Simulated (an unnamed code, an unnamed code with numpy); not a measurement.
# Strain and the band edges of Al2O3

Aim: how do the band edges of Al2O3 move and split under small strains? The cell was relaxed beforehand at this level; its volume lies 2.9 % under that of the starting entry.

Method: DFT PBEsol, scalar-relativistic, plane waves, PAW; PAW set soft_1, in the unnamed code.

Report form: the programs' logs are mostly left out.

### Step 1. The starting structure

The structure is orthorhombic, space group Cmcm (No. 63). Conventional cell: a = 2.663 Å, b = 8.873 Å, c = 6.930 Å, α = 90.00°, β = 90.00°, γ = 90.00°. Al has 6 O at 1.87 to 1.97 Å nearest. Nearest to Al lie 6 O at 1.87 to 2.05 Å. O has 4 Al at 1.87 to 2.05 Å nearest. Nearest to O lie 4 Al at 1.87 to 1.97 Å. Farther neighbours and most contacts between anions are not listed.

### Step 2. Tight relaxation

The runs that follow take small differences, which need a base closer to rest than an ordinary relaxation gives.

The input, input.yaml:

```yaml
crystal:
  lattice:
    - [1.3315660973, -4.4362975564, 0.0]
    - [1.3315660973, 4.4362975564, 0.0]
    - [0.0, 0.0, 6.929739055]
  atoms:
    - { symbol: Al, position: [0.0, 0.0, 0.5] }
    - { symbol: Al, position: [0.2473808146, 0.7526191854, 0.75] }
    - { symbol: Al, position: [0.7526191854, 0.2473808146, 0.25] }
    - { symbol: Al, position: [0.0, 0.0, 0.0] }
    - { symbol: O, position: [0.6357930181, 0.3642069819, 0.9233885777] }
    - { symbol: O, position: [0.8951956951, 0.1048043049, 0.75] }
    - { symbol: O, position: [0.3642069819, 0.6357930181, 0.0766114223] }
    - { symbol: O, position: [0.3642069819, 0.6357930181, 0.4233885777] }
    - { symbol: O, position: [0.1048043049, 0.8951956951, 0.25] }
    - { symbol: O, position: [0.6357930181, 0.3642069819, 0.5766114223] }
kpoints:
  mp_grid: { grid: [8, 8, 4] }
hamiltonian:
  xc: pbesol
  pseudopotentials: { kind: paw, paw: { folder: soft_1 }, xc_functional: pbe }
scf:
  occupations: { method: fixed }
output:
  forces: true
  stress: true
  eigenvalues: true
basis:
  ecutwfc: 600.0
relax:
  adjacent_minimum: "off"
  f_tol: 0.001
  max_steps: 60
  cell: { stress_tol: 0.01 }
```

Command:

```console
dft run input.yaml --threads 4 --pin off --max-ram 16384MiB --backend cpu --events-out ev --progress --plain --runs-dir out
```

It took 8.9 s on 4 threads of Arm Neoverse V1, shared host; peak memory 0.61 GiB.

Little changed from the start: no atom moved by 0.005 Å and no cell edge by 0.1 %.

Numbers from this step:

| Item | Value |
| --- | --- |
| free energy | -5476.2791 eV |
| pressure | -7.15e-4 GPa |
| energy per atom | -547.6279 eV |
| volume per atom | 8.187 Å³/atom |
| VBM k | 0, 0, 0 |
| CBM k | 0, 0, 0 |
| gap on the ground-state mesh | 4.480 eV |
| direct gap on the ground-state mesh | 4.480 eV |

### Step 3. Curvature at the band edges

Central differences along 13 directions give the curvature at each extremum. Two step lengths are used, which the caption names.

input.yaml, the sections that differ from step 2:

```yaml
scf:
  occupations: { method: gaussian, width: 0.01 }
  n_extra_bands: 16
output:
  eigenvalues: true
  eigenstates:
    kpoints:
      - [0.0, 0.0, 0.0]
      - [0.001695403, 0.001695403, 0.0]
      - [-0.005648469, 0.005648469, 0.0]
      - [0.0, 0.0, 0.008823218]
      - [-0.00279524, 0.005192902, 0.0]
      - [0.005192902, -0.00279524, 0.0]
      - [0.001198831, 0.001198831, 0.006238957]
      - [0.001198831, 0.001198831, -0.006238957]
      [... 98 more points cut here ...]
checkpoint:
  read: start.run
  write: ck
  compress: false
  write_wavefunctions: false
  write_every: 100000
# crystal, kpoints, hamiltonian, basis: as in step 2
# relax: removed
```

Wall time 9.1 s (4 threads); peak memory 0.6 GiB; 36 s of CPU time.

Numbers from this step:

* free energy: -5476.2792 eV
* gap: 4.48 eV
* least direct gap at the extrema: 4.48 eV

Principal masses from central differences at 0.008 and 0.03 1/Å; none where several bands meet, where no mass tensor could be fitted or where the gap at the point is too small for a parabola. Band extrema:

| band | point | k1 | k2 | k3 | valleys in the zone | degeneracy | E - E_VBM (eV) | direct gap there (eV) | m1 (m_e) | m2 (m_e) | m3 (m_e) | DOS mass of one valley (m_e) | conductivity mass (m_e) | non-parabolicity (1/eV) |
| --- | --- | --- | --- | --- | --- | --- | --- | --- | --- | --- | --- | --- | --- | --- |
| conduction | Γ | 0 | 0 | 0 | 1 | 1 | 4.48 | 4.48 | 0.319 | 0.367 | 0.382 | 0.355 | 0.354 | - |
| valence | Γ | 0 | 0 | 0 | 1 | 1 | 0 | 4.48 | - | - | - | - | - | - |

The refined gap is 4.480 eV, within a few meV of the value on the ground-state mesh.

### Step 4. Strained cell: uniform, +0.5 %

Uniform scaling of the cell gives the volume potentials and the stiffness against it.

The cell differs from the one that the last finished run ended in (a 4.632 → 4.655 Å, b 4.632 → 4.655 Å, c 6.930 → 6.964 Å).

The input, input.yaml:

```yaml
crystal:
  lattice:
    - [1.3382239278, -4.4584790442, 0.0]
    - [1.3382239278, 4.4584790442, 0.0]
    - [0.0, 0.0, 6.9643877503]
  atoms:
    - { symbol: Al, position: [0.0, 0.0, 0.5] }
    - { symbol: Al, position: [0.2473808146, 0.7526191854, 0.75] }
    - { symbol: Al, position: [0.7526191854, 0.2473808146, 0.25] }
    - { symbol: Al, position: [0.0, 0.0, 0.0] }
    - { symbol: O, position: [0.6357930181, 0.3642069819, 0.9233885777] }
    - { symbol: O, position: [0.8951956951, 0.1048043049, 0.75] }
    - { symbol: O, position: [0.3642069819, 0.6357930181, 0.0766114223] }
    - { symbol: O, position: [0.3642069819, 0.6357930181, 0.4233885777] }
    - { symbol: O, position: [0.1048043049, 0.8951956951, 0.25] }
    - { symbol: O, position: [0.6357930181, 0.3642069819, 0.5766114223] }
kpoints:
  mp_grid: { grid: [6, 6, 2] }
hamiltonian:
  xc: pbesol
  pseudopotentials: { kind: paw, paw: { folder: soft_1 }, xc_functional: pbe }
scf:
  occupations: { method: gaussian, width: 0.01 }
  n_extra_bands: 10
output:
  forces: true
  stress: true
  eigenvalues: true
  eigenstates: { kpoints: [[0.0, 0.0, 0.0], [0.0, 0.0, 0.0]] }
  write_potential: true
  volumetric_format: npy
basis:
  ecutwfc: 600.0
relax:
  adjacent_minimum: "off"
  f_tol: 0.002
  max_steps: 30
```

Run time: 8.7 s. Hardware: 4 threads; peak memory 0.51 GiB; 33 s of CPU time.

Relaxation path:

| step | energy less that of the first step (eV) | largest force component (eV/Å) |
| --- | --- | --- |
| 1 | 0.0000 | 0.0964 |
| 2 | -0.0008 | 0.0750 |
| 3 | -0.0014 | 0.0137 |
| 4 | -0.0015 | 0.0024 |
| 5 | -0.0015 | 0.0006 |

Forces are held to the 8 operations that the run works with; a distortion that breaks them can't arise in this run.

Final coordinates:

```xyz
10
Lattice="1.3382 -4.4585 0.0000 1.3382 4.4585 0.0000 0.0000 0.0000 6.9644" Properties=species:S:1:pos:R:3 pbc="T T T"
Al    0.0000    0.0000    3.4822
Al    1.3382    2.2534    5.2233
Al    1.3382   -2.2534    1.7411
Al    0.0000    0.0000    0.0000
O     1.3382   -1.2056    6.4299
O     1.3382   -3.5153    5.2233
O     1.3382    1.2056    0.5345
O     1.3382    1.2056    2.9477
O     1.3382    3.5153    1.7411
O     1.3382   -1.2056    4.0167
```

A gap read on the k-mesh alone can miss the band edges.

From the run's Fermi level; bands 1 to 24 are filled. Levels at the listed points:

| k1 | k2 | k3 | band 22 (eV) | band 23 (eV) | band 24 (eV) | band 25 (eV) | band 26 (eV) | band 27 (eV) |
| --- | --- | --- | --- | --- | --- | --- | --- | --- |
| 0 | 0 | 0 | -3.176 | -2.968 | -2.151 | 2.151 | 4.279 | 6.422 |
| 0 | 0 | 0 | -3.176 | -2.968 | -2.151 | 2.151 | 4.279 | 6.422 |

The pressure is -3.24 GPa.

### Step 5. Strained cell: uniform, -0.5 %

The opposite sign, so that central differences cancel the even orders.

The cell differs from the one that the last finished run ended in (a 4.655 → 4.609 Å, b 4.655 → 4.609 Å, c 6.964 → 6.895 Å).

Edit input.yaml of step 4 so:

```diff
@@ -2,5 +2,5 @@
   lattice:
-    - [1.3382239278, -4.4584790442, 0.0]
-    - [1.3382239278, 4.4584790442, 0.0]
-    - [0.0, 0.0, 6.9643877503]
+    - [1.3249082668, -4.4141160686, 0.0]
+    - [1.3249082668, 4.4141160686, 0.0]
+    - [0.0, 0.0, 6.8950903597]
   atoms:
```

Elapsed: 8.4 s, on 4 threads; peak memory 0.51 GiB.

Step by step:

| step | energy less that of the first step (eV) | largest force component (eV/Å) |
| --- | --- | --- |
| 1 | 0.0000 | 0.1035 |
| 2 | -0.0008 | 0.0797 |
| 3 | -0.0015 | 0.0131 |
| 4 | -0.0015 | 0.0024 |
| 5 | -0.0015 | 0.0006 |

The run keeps the 8 symmetry operations that it works with, so distortions that break them were not tested.

Final coordinates:

```
Al O
1.0
     1.32491   -4.41412    0.00000
     1.32491    4.41412    0.00000
     0.00000    0.00000    6.89509
Al O
4 6
Direct
  0.00000 0.00000 0.50000
  0.24747 0.75253 0.75000
  0.75253 0.24747 0.25000
  0.00000 0.00000 0.00000
  0.63636 0.36364 0.92355
  0.89615 0.10385 0.75000
  0.36364 0.63636 0.07645
  0.36364 0.63636 0.42355
  0.10385 0.89615 0.25000
  0.63636 0.36364 0.57645
```

From the run's Fermi level; bands 1 to 24 are filled. Levels at the listed points:

| k1 | k2 | k3 | band 22 (eV) | band 23 (eV) | band 24 (eV) | band 25 (eV) | band 26 (eV) | band 27 (eV) |
| --- | --- | --- | --- | --- | --- | --- | --- | --- |
| 0 | 0 | 0 | -3.426 | -3.146 | -2.33 | 2.33 | 4.371 | 6.473 |
| 0 | 0 | 0 | -3.426 | -3.146 | -2.33 | 2.33 | 4.371 | 6.473 |

The pressure is 3.46 GPa.

First to last step the energy falls by 0.001 eV; the largest move, 0.008 Å, is that of O6 and 1 other atom alike.

### Step 6. Strained cell: along x, +0.5 %

A stretch along x gives the potentials and stresses for that axis.

Edit input.yaml of step 5 so:

```diff
@@ -2,5 +2,5 @@
   lattice:
-    - [1.3249082668, -4.4141160686, 0.0]
-    - [1.3249082668, 4.4141160686, 0.0]
-    - [0.0, 0.0, 6.8950903597]
+    - [1.3382239278, -4.4362975564, 0.0]
+    - [1.3382239278, 4.4362975564, 0.0]
+    - [0.0, 0.0, 6.929739055]
   atoms:
```

Elapsed: 8.2 s, on 4 threads; peak memory 0.51 GiB; 31 s of CPU time.

No atom moved by 0.005 Å in the relaxation.

From the run's Fermi level; bands 1 to 24 are filled. Levels at the listed points:

| k1 | k2 | k3 | band 22 (eV) | band 23 (eV) | band 24 (eV) | band 25 (eV) | band 26 (eV) | band 27 (eV) |
| --- | --- | --- | --- | --- | --- | --- | --- | --- |
| 0 | 0 | 0 | -3.235 | -2.988 | -2.195 | 2.195 | 4.256 | 6.45 |
| 0 | 0 | 0 | -3.235 | -2.988 | -2.195 | 2.195 | 4.256 | 6.45 |

### Step 7. Strained cell: along x, -0.5 %

The same strain reversed: the difference of the two runs gives the linear term.

Edit input.yaml of step 6 so:

```diff
@@ -2,4 +2,4 @@
   lattice:
-    - [1.3382239278, -4.4362975564, 0.0]
-    - [1.3382239278, 4.4362975564, 0.0]
+    - [1.3249082668, -4.4362975564, 0.0]
+    - [1.3249082668, 4.4362975564, 0.0]
     - [0.0, 0.0, 6.929739055]
```

Elapsed: 7 s, on 4 threads; peak memory 0.51 GiB; 26 s of CPU time.

No atom moved by 0.005 Å in the relaxation.

From the run's Fermi level; bands 1 to 24 are filled. Levels at the listed points:

| k1 | k2 | k3 | band 22 (eV) | band 23 (eV) | band 24 (eV) | band 25 (eV) | band 26 (eV) | band 27 (eV) |
| --- | --- | --- | --- | --- | --- | --- | --- | --- |
| 0 | 0 | 0 | -3.365 | -3.124 | -2.285 | 2.285 | 4.396 | 6.444 |
| 0 | 0 | 0 | -3.365 | -3.124 | -2.285 | 2.285 | 4.396 | 6.444 |

### Step 8. Strained cell: along y, +0.5 %

A stretch along y gives the potentials and stresses for that axis.

The cell differs from the one that the last finished run ended in (a 4.630 → 4.653 Å, b 4.630 → 4.653 Å).

Edit input.yaml of step 7 so:

```diff
@@ -2,4 +2,4 @@
   lattice:
-    - [1.3249082668, -4.4362975564, 0.0]
-    - [1.3249082668, 4.4362975564, 0.0]
+    - [1.3315660973, -4.4584790442, 0.0]
+    - [1.3315660973, 4.4584790442, 0.0]
     - [0.0, 0.0, 6.929739055]
```

Wall time 8.6 s (4 threads); peak memory 0.51 GiB; 33 s of CPU time.

From the run's Fermi level; bands 1 to 24 are filled. Levels at the listed points:

| k1 | k2 | k3 | band 22 (eV) | band 23 (eV) | band 24 (eV) | band 25 (eV) | band 26 (eV) | band 27 (eV) |
| --- | --- | --- | --- | --- | --- | --- | --- | --- |
| 0 | 0 | 0 | -3.242 | -3.071 | -2.21 | 2.21 | 4.332 | 6.471 |
| 0 | 0 | 0 | -3.242 | -3.071 | -2.21 | 2.21 | 4.332 | 6.471 |

### Step 9. Strained cell: along y, -0.5 %

The cell differs from the one that the last finished run ended in (a 4.653 → 4.611 Å, b 4.653 → 4.611 Å, γ 146.7 → 146.4°).

Edit input.yaml of step 8 so:

```diff
@@ -2,4 +2,4 @@
   lattice:
-    - [1.3315660973, -4.4584790442, 0.0]
-    - [1.3315660973, 4.4584790442, 0.0]
+    - [1.3315660973, -4.4141160686, 0.0]
+    - [1.3315660973, 4.4141160686, 0.0]
     - [0.0, 0.0, 6.929739055]
```

Elapsed: 8.4 s, on 4 threads; peak memory 0.51 GiB.

From the run's Fermi level; bands 1 to 24 are filled. Levels at the listed points:

| k1 | k2 | k3 | band 22 (eV) | band 23 (eV) | band 24 (eV) | band 25 (eV) | band 26 (eV) | band 27 (eV) |
| --- | --- | --- | --- | --- | --- | --- | --- | --- |
| 0 | 0 | 0 | -3.358 | -3.041 | -2.268 | 2.268 | 4.318 | 6.424 |
| 0 | 0 | 0 | -3.358 | -3.041 | -2.268 | 2.268 | 4.318 | 6.424 |

### Step 10. Strained cell: along z, +0.5 %

A stretch along z gives the potentials and stresses for that axis.

The cell differs from the one that the last finished run ended in (a 4.611 → 4.632 Å, b 4.611 → 4.632 Å, c 6.930 → 6.964 Å).

Edit input.yaml of step 9 so:

```diff
@@ -2,5 +2,5 @@
   lattice:
-    - [1.3315660973, -4.4141160686, 0.0]
-    - [1.3315660973, 4.4141160686, 0.0]
-    - [0.0, 0.0, 6.929739055]
+    - [1.3315660973, -4.4362975564, 0.0]
+    - [1.3315660973, 4.4362975564, 0.0]
+    - [0.0, 0.0, 6.9643877503]
   atoms:
```

It took 8.7 s on 4 threads; peak memory 0.51 GiB.

From the run's Fermi level; bands 1 to 24 are filled. Levels at the listed points:

| k1 | k2 | k3 | band 22 (eV) | band 23 (eV) | band 24 (eV) | band 25 (eV) | band 26 (eV) | band 27 (eV) |
| --- | --- | --- | --- | --- | --- | --- | --- | --- |
| 0 | 0 | 0 | -3.297 | -3.02 | -2.225 | 2.225 | 4.342 | 6.397 |
| 0 | 0 | 0 | -3.297 | -3.02 | -2.225 | 2.225 | 4.342 | 6.397 |

### Step 11. Strained cell: along z, -0.5 %

The cell differs from the one that the last finished run ended in (c 6.964 → 6.895 Å).

Edit input.yaml of step 10 so:

```diff
@@ -4,3 +4,3 @@
     - [1.3315660973, 4.4362975564, 0.0]
-    - [0.0, 0.0, 6.9643877503]
+    - [0.0, 0.0, 6.8950903597]
   atoms:
```

Wall time 8.7 s (4 threads); peak memory 0.51 GiB; 33 s of CPU time.

From the run's Fermi level; bands 1 to 24 are filled. Levels at the listed points:

| k1 | k2 | k3 | band 22 (eV) | band 23 (eV) | band 24 (eV) | band 25 (eV) | band 26 (eV) | band 27 (eV) |
| --- | --- | --- | --- | --- | --- | --- | --- | --- |
| 0 | 0 | 0 | -3.302 | -3.093 | -2.255 | 2.255 | 4.308 | 6.499 |
| 0 | 0 | 0 | -3.302 | -3.093 | -2.255 | 2.255 | 4.308 | 6.499 |

### Step 12. Deformation potentials

Levels of different cells share no zero. Differences between bands need none; single edges are taken against the potential at the nuclei.

This step: DFT PBEsol, scalar-relativistic, plane waves, PAW; PAW set soft_1 (unnamed code with numpy post-processing).

This step gave:

```yaml
modulus_for_uniform_scaling_voigt: 223.3 GPa
conduction_volume_potential: -11.22 eV, from the electrostatic potential at the nuclei
valence_volume_potential: 0.716 eV, from the electrostatic potential at the nuclei
longitudinal_constants: 639, 487.7, 281.7 GPa, along x, y and z of the run's Cartesian frame, ions relaxed
effective_acoustic_potentials: 11.86, 1.86 eV, electrons and holes, as the scattering model takes them: the volume part, with a shear part where a uniaxial potential or b and d were obtained; below cubic symmetry the r.m.s. over the strain directions that were run, each counted once
bulk_modulus: 205.9 GPa
volume_deformation_potential_of_the_gap: -11.94 eV, dE_gap/dlnV
pressure_coefficient_of_the_gap: 48 meV/GPa
```

Central differences at +-0.005; hydro per unit volume strain; mean over a degenerate set; potential at the nuclei: smooth potential under a Gaussian of 0.2 Å, mean over atoms; neither reference gives absolute potentials. Deformation, by row:

| strain | band | point | kx (Å⁻¹) | ky (Å⁻¹) | kz (Å⁻¹) | dE/d(strain), from the electrostatic potential at the nuclei (eV) | the same from the deepest semicore band (eV) | lowest branch less the mean (eV) | highest branch less the mean (eV) |
| --- | --- | --- | --- | --- | --- | --- | --- | --- | --- |
| hydro | conduction | Γ | 0 | 0 | 0 | -11.22 | - | - | - |
| hydro | valence | Γ | 0 | 0 | 0 | 0.716 | - | - | - |
| xx | conduction | Γ | 0 | 0 | 0 | -16.58 | - | - | - |
| xx | valence | Γ | 0 | 0 | 0 | 1.47 | - | - | - |
| yy | conduction | Γ | 0 | 0 | 0 | -9.309 | - | - | - |
| yy | valence | Γ | 0 | 0 | 0 | 2.324 | - | - | - |
| zz | conduction | Γ | 0 | 0 | 0 | -7.785 | - | - | - |
| zz | valence | Γ | 0 | 0 | 0 | -1.673 | - | - | - |

One per cent more volume, by uniform scaling, moves the gap of 4.48 eV by -119 meV.

### Step 13. What came out

```json
{
  "modulus for uniform scaling (Voigt)": "223.3 GPa",
  "conduction volume potential": "-11.22 eV, from the electrostatic potential at the nuclei",
  "valence volume potential": "0.716 eV, from the electrostatic potential at the nuclei",
  "longitudinal constants": "639, 487.7, 281.7 GPa, along x, y and z of the run's Cartesian frame, ions relaxed",
  "effective acoustic potentials": "11.86, 1.86 eV, electrons and holes, as the scattering model takes them: the volume part, with a shear part where a uniaxial potential or b and d were obtained; below cubic symmetry the r.m.s. over the strain directions that were run, each counted once",
  "bulk modulus": "205.9 GPa",
  "volume deformation potential of the gap": "-11.94 eV, dE_gap/dlnV",
  "pressure coefficient of the gap": "48 meV/GPa"
}
```

What this shows: The gap changes by -11.94 eV per unit of uniform volume strain, and by 48 meV per GPa of hydrostatic pressure. Uniform shrinking of the cell opens the gap. Pressure strains the axes unevenly, so the pressure coefficient follows from the strain along each axis and is not the volume potential over the bulk modulus. Differences between bands need no reference. Shifts of a single edge depend on the reference, and the one used here is not absolute. The PAW files were made for PBE, whichever functional acts on the valence electrons. Below cubic symmetry pressure strains the axes unequally, so the pressure coefficient is built from the potentials along the axes and differs from −a/B.

[Launcher and loader lines and one remark on files are left out of these logs.]

[Logs are printed without paths, hosts, clocks, repeated set-up lines and the standing remarks that a program may print on its own settings, such as how far it seeks lower states.]

[Hosts, paths, dates, database ids (printed as entryN), source tags and the programs' standing remarks are cut or masked in the printed files.]
